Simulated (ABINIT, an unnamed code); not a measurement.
Two runs on K2LiAlF6 (Fm-3m).

```xyz
10
Lattice="0.0000 3.9210 3.9210 3.9210 0.0000 3.9210 3.9210 3.9210 0.0000" Properties=species:S:1:pos:R:3 pbc="T T T"
K     1.9605    1.9605    1.9605
K     5.8815    5.8815    5.8815
Li    3.9210    3.9210    3.9210
Al    0.0000    0.0000    0.0000
F     1.8123    3.9210    3.9210
F     3.9210    1.8123    3.9210
F     6.0297    3.9210    3.9210
F     3.9210    6.0297    3.9210
F     3.9210    3.9210    1.8123
F     3.9210    3.9210    6.0297
```

The cell and positions come from the Crystallography Open Database and are kept as given unless a step says otherwise.

The first (ABINIT, G0W0 on LDA, norm-conserving files, 2×2×2 mesh, 112 bands, screening to 114.3 eV, Godby-Needs plasmon pole) moved the gap on the mesh from 7.55 eV to 11.93 eV.

Question: What gap does the second give (ABINIT, one-shot COHSEX on LDA, norm-conserving files, 2×2×2 mesh, 112 bands, screening to 114.3 eV, static)?

13.18 eV, that is +1.25 eV from the first. The static limit lacks the factor Z and usually overshoots.

In the one-shot COHSEX run levels were corrected at 1 k point alone, so a gap called «on the mesh» is the least over those, and an edge elsewhere would be missed.

The 2×2×2 mesh is coarse for this cell, which bears on the long-range parts of exchange and screening.

Wall times in the study that this comes from, which may hold more runs than are used here (ABINIT, LDA, K2LiAlF6, 10 atoms, cutoff 36 Ha), all on 4 MPI ranks of Arm Neoverse N1, shared host:

| run | k-mesh | bands | screening cutoff | frequencies | wall time |
| --- | --- | --- | --- | --- | --- |
| SCF | 4×4×4 | – | – | – | 77 s |
| states at fixed density | 2×2×2 | 250 | – | – | 3.6 min |
| screening | 2×2×2 | 112 | 4.2 Ha | plasmon pole | 54 s |
| G0W0 self-energy | 2×2×2 | 112 | 4.2 Ha | plasmon pole | 12 s |
| one-shot COHSEX self-energy | 2×2×2 | 112 | 4.2 Ha | – | 7.5 s |

Each time is that of one step. Some steps read the files of earlier runs, which need not all be listed here.

[Paths, hosts, dates, memory and timing lines, banners, echoed tables and standing remarks are left out of the program output.]

[Logs are printed without paths, hosts, clocks, repeated set-up lines and the standing remarks that a program may print on its own settings, such as how far it seeks lower states.]

[Runs of the session that timed out or met a known fault of the program may be left out.]

[Hosts, paths, dates, database ids (printed as entryN), source tags and the programs' standing remarks are cut or masked in the printed files.]

[G0W0 gaps are taken among the corrected bands and points alone; a level outside them can change the order at an edge.]

[Where the unnamed code stands beside ABINIT at settings called matched, ABINIT's density can come from a denser mesh and the files from another edition; pairs whose starting gaps differed by over 0.03 eV were left out, so agreement reads better than it is.]
